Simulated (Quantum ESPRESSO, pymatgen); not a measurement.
# How much do settings move the PBE cell of CaF2 (fluorite)?, part 2 of 2

The experiment: a structure determination of CaF2 (fluorite) (doi:10.1107/S1600576714003379, 2014; from the Crystallography Open Database) gives coordinates of symmetry Fm-3m and, in the standard setting, a = 5.4632 Å, at 298 K. The entry comes from a compilation or from a paper whose title names another subject. Of 3 other database entries left by a screen for date, conditions and known doubts (one for each paper, copies merged, outliers from papers on other subjects dropped), 3 agree within 0.3 % on the edges; their volumes differ by -0.1 to 0.0 %. The calculations give a static lattice, without the thermal and zero-point expansion that the measured cell holds, so a cell somewhat smaller than measured can be the better one. The base settings aren't converged: a higher cutoff moves the PBE volume by +0.6 %. Before PBE is judged against this, how far do numerical settings move its result?

Plane-wave DFT relaxations.

So far. Step 3 (PBE, cutoff 735 eV): PBE, cutoff 735 eV: volume error +2.5 %, against +1.9 % for PBE; the edges move by 0.19 % at most. Step 4 (PBE, k-mesh 6×6×6): PBE, k-mesh 6×6×6: volume error +1.9 %, against +1.9 % for PBE; the edges move by 0.00 % at most.

## 5. PBE, cutoff 408 eV

Level of this step: DFT, PBE, plane waves, GBRV 1.5 ultrasoft potentials, scalar-relativistic, no spin, cell and ions relaxed at zero pressure, no thermal or zero-point expansion (Quantum ESPRESSO).

This run takes the base input with another plane-wave cutoff, for wavefunctions and density alike. Stress converges more slowly with the basis than energy does, so cells feel a low cutoff first.

Contents of pw.in:

```
&control
  calculation = 'vc-relax'
  pseudo_dir = './'
  outdir = './tmp'
  disk_io = 'none'
  tstress = .true.
  tprnfor = .true.
  forc_conv_thr = 3.89e-04
  etot_conv_thr = 1.0e-4
  nstep = 60
/
&system
  ibrav = 0
  nat = 3
  ntyp = 2
  ecutwfc = 30
  ecutrho = 180
  occupations = 'smearing'
  smearing = 'fd'
  degauss = 0.00367
/
&electrons
  conv_thr = 1.5e-08
  mixing_beta = 0.4
  electron_maxstep = 120
/
&ions
/
&cell
  press_conv_thr = 0.15
/
ATOMIC_SPECIES
  Ca 40.078 ca_pbe_v1.uspp.F.UPF
  F 18.998 f_pbe_v1.4.uspp.F.UPF
CELL_PARAMETERS angstrom
  0.00000000 2.73160450 2.73160450
  2.73160450 0.00000000 2.73160450
  2.73160450 2.73160450 0.00000000
ATOMIC_POSITIONS crystal
  Ca 0.00000000 0.00000000 0.00000000
  F 0.25000000 0.25000000 0.25000000
  F 0.75000000 0.75000000 0.75000000
K_POINTS automatic
  8 8 8 0 0 0
```

Started as:

```sh
$ OMP_NUM_THREADS=1 mpirun -n 4 pw.x -nk 4 -in pw.in > pw.x.log
```

The log of the run:

```text
[banner, memory and clock lines left out]
Program PWSCF v.7.5 starts

          URL

     Message from routine setup:
     using ibrav=0 with symmetry is DISCOURAGED, use correct ibrav instead

     G-vector sticks info

     bravais-lattice index     =            0
     lattice parameter (alat)  =       7.3001  a.u.
     unit-cell volume          =     275.0933 (a.u.)^3
     number of atoms/cell      =            3
[...]
Total force =     0.000000     Total SCF correction =     0.000000

     Computing stress (Cartesian axis) and pressure

          total   stress  (Ry/bohr**3)                   (kbar)     P=      -38.80
[...]
-0.00000000  -0.00026374  -0.00000000           -0.00      -38.80       -0.00
  -0.00000000  -0.00000000  -0.00026374           -0.00       -0.00      -38.80

     Message from routine punch:
     Nothing written, as per user request (disk_io='none')

     [... timings left out ...]
[key lines of the parts left out:]
!    total energy              =    -172.67032332 Ry
the Fermi energy is    10.2150 ev
convergence has been achieved in  11 iterations
```

Wall time 6.5 s (4 MPI ranks of Intel Xeon Platinum 8488C (Sapphire Rapids), shared host); peak memory 0.28 GiB.

Conventional cell: a = 5.3442 Å (-2.18 %); volume 12.720 Å³ an atom.

The last calculation, on a fresh basis, leaves -3.88 GPa. So large a residue means that the walk and the final basis disagree, and the cell can't be trusted at this setting.

PBE, cutoff 408 eV: volume error -6.4 %, against +1.9 % for PBE; the edges move by 2.80 % at most.

It is left out of the comparison.

## 6. PBE, k-mesh 10×10×10

This run takes the base input with another k-mesh, to see whether the cell has converged in Brillouin-zone sampling.

Changes to pw.in since step 5:

```diff
@@ -15,4 +15,4 @@
   ntyp = 2
-  ecutwfc = 30
-  ecutrho = 180
+  ecutwfc = 40
+  ecutrho = 240
   occupations = 'smearing'
@@ -43,2 +43,2 @@
 K_POINTS automatic
-  8 8 8 0 0 0
+  10 10 10 0 0 0
```

The log of the run:

```text
[banner, memory and clock lines left out]
Program PWSCF v.7.5 starts

          URL

     Message from routine setup:
     using ibrav=0 with symmetry is DISCOURAGED, use correct ibrav instead

     G-vector sticks info

     bravais-lattice index     =            0
     lattice parameter (alat)  =       7.3001  a.u.
     unit-cell volume          =     275.0933 (a.u.)^3
     number of atoms/cell      =            3
[...]
Total force =     0.000000     Total SCF correction =     0.000000

     Computing stress (Cartesian axis) and pressure

          total   stress  (Ry/bohr**3)                   (kbar)     P=        1.03
[...]
0.00000000   0.00000699   0.00000000            0.00        1.03        0.00
   0.00000000   0.00000000   0.00000699            0.00        0.00        1.03

     Message from routine punch:
     Nothing written, as per user request (disk_io='none')

     [... timings left out ...]
[key lines of the parts left out:]
!    total energy              =    -172.70930361 Ry
the Fermi energy is     8.7176 ev
convergence has been achieved in  11 iterations
```

Run time: 15 s. Hardware: 4 MPI ranks; peak memory 0.33 GiB.

Conventional cell: a = 5.4985 Å (+0.65 %); volume 13.853 Å³ an atom.

PBE, k-mesh 10×10×10: volume error +2.0 %, against +1.9 % for PBE; the edges move by 0.00 % at most.

## 7. PBE (QE, PseudoDojo)

Quantum ESPRESSO runs PBE again with another set of potentials, PseudoDojo 0.4.1 norm-conserving, and a cutoff of 1143 eV that wasn't tested.

Changes to pw.in since step 6:

```diff
@@ -15,4 +15,4 @@
   ntyp = 2
-  ecutwfc = 40
-  ecutrho = 240
+  ecutwfc = 84
+  ecutrho = 336
   occupations = 'smearing'
@@ -32,4 +32,4 @@
 ATOMIC_SPECIES
-  Ca 40.078 ca_pbe_v1.uspp.F.UPF
-  F 18.998 f_pbe_v1.4.uspp.F.UPF
+  Ca 40.078 Ca.upf
+  F 18.998 F.upf
 CELL_PARAMETERS angstrom
@@ -43,2 +43,2 @@
 K_POINTS automatic
-  10 10 10 0 0 0
+  8 8 8 0 0 0
```

The log of the run:

```text
[banner, memory and clock lines left out]
Program PWSCF v.7.5 starts

          URL

     Message from routine setup:
     using ibrav=0 with symmetry is DISCOURAGED, use correct ibrav instead

     G-vector sticks info

     bravais-lattice index     =            0
     lattice parameter (alat)  =       7.3001  a.u.
     unit-cell volume          =     275.0933 (a.u.)^3
     number of atoms/cell      =            3
[...]
Total force =     0.000000     Total SCF correction =     0.000000

     Computing stress (Cartesian axis) and pressure

          total   stress  (Ry/bohr**3)                   (kbar)     P=        0.11
[...]
0.00000000   0.00000077   0.00000000            0.00        0.11        0.00
  -0.00000000   0.00000000   0.00000077           -0.00        0.00        0.11

     Message from routine punch:
     Nothing written, as per user request (disk_io='none')

     [... timings left out ...]
[key lines of the parts left out:]
!    total energy              =    -176.57145468 Ry
the Fermi energy is     8.7060 ev
convergence has been achieved in  11 iterations
```

Run time: 31 s. Hardware: 4 MPI ranks; peak memory 0.31 GiB.

Conventional cell: a = 5.5035 Å (+0.74 %); volume 13.891 Å³ an atom.

PBE (QE, PseudoDojo): volume error +2.2 %, against +1.9 % for PBE; the edges move by 0.09 % at most.

## 8. Side by side

| run | Δa (%) | ΔV (%) | wall time |
| --- | --- | --- | --- |
| PBE | +0.65 | +1.9 | 12 s |
| PBE, cutoff 735 eV | +0.84 | +2.5 | 17 s |
| PBE, k-mesh 6×6×6 | +0.64 | +1.9 | 7.6 s |
| PBE, k-mesh 10×10×10 | +0.65 | +2.0 | 15 s |
| PBE (QE, PseudoDojo) | +0.74 | +2.2 | 31 s |

Quantum ESPRESSO times are on 4 MPI ranks of Intel Xeon Platinum 8488C (Sapphire Rapids), shared host.

## 9. Results

```
measured volume                  : 13.588 Å³ an atom
PBE, base settings               : 13.853 Å³ an atom (+1.9 %)
range over the runs of the table : +1.9 to +2.5 %
```

In words: Among the runs of the table, settings and potentials move the PBE volume by 0.6 points at most (PBE, cutoff 735 eV) and single edges by 0.19 %, against a volume error of +1.9 % in the base run. A denser mesh and a higher cutoff move no edge by more than 0.20 %, so the base run isn't converged beyond that, and a plateau wasn't shown. The change in volume isn't small beside the error itself, so the nearness to experiment shouldn't be read finely. With other potentials the volume differs by +0.3 points (PBE (QE, PseudoDojo)); against the run at the higher cutoff the differences are -0.3 points. Thermal and zero-point motion add to the measured volume, from a few tenths of a percent in stiff or open networks to a few percent in soft salts, soft metals and crystals of the lightest elements. A static lattice lacks it, so the fair target lies below the measured volume, by an amount that wasn't calculated. The series held 10 more runs that this account leaves out, of which 2 used unsound settings on purpose. Their results may lie outside the ranges given here.

[Logs are printed without paths, hosts, clocks, repeated set-up lines and the standing remarks that a program may print on its own settings, such as how far it seeks lower states.]

[Hosts, paths, dates, database ids (printed as entryN), source tags and the programs' standing remarks are cut or masked in the printed files.]

[Quantum ESPRESSO's closing line is left out.]
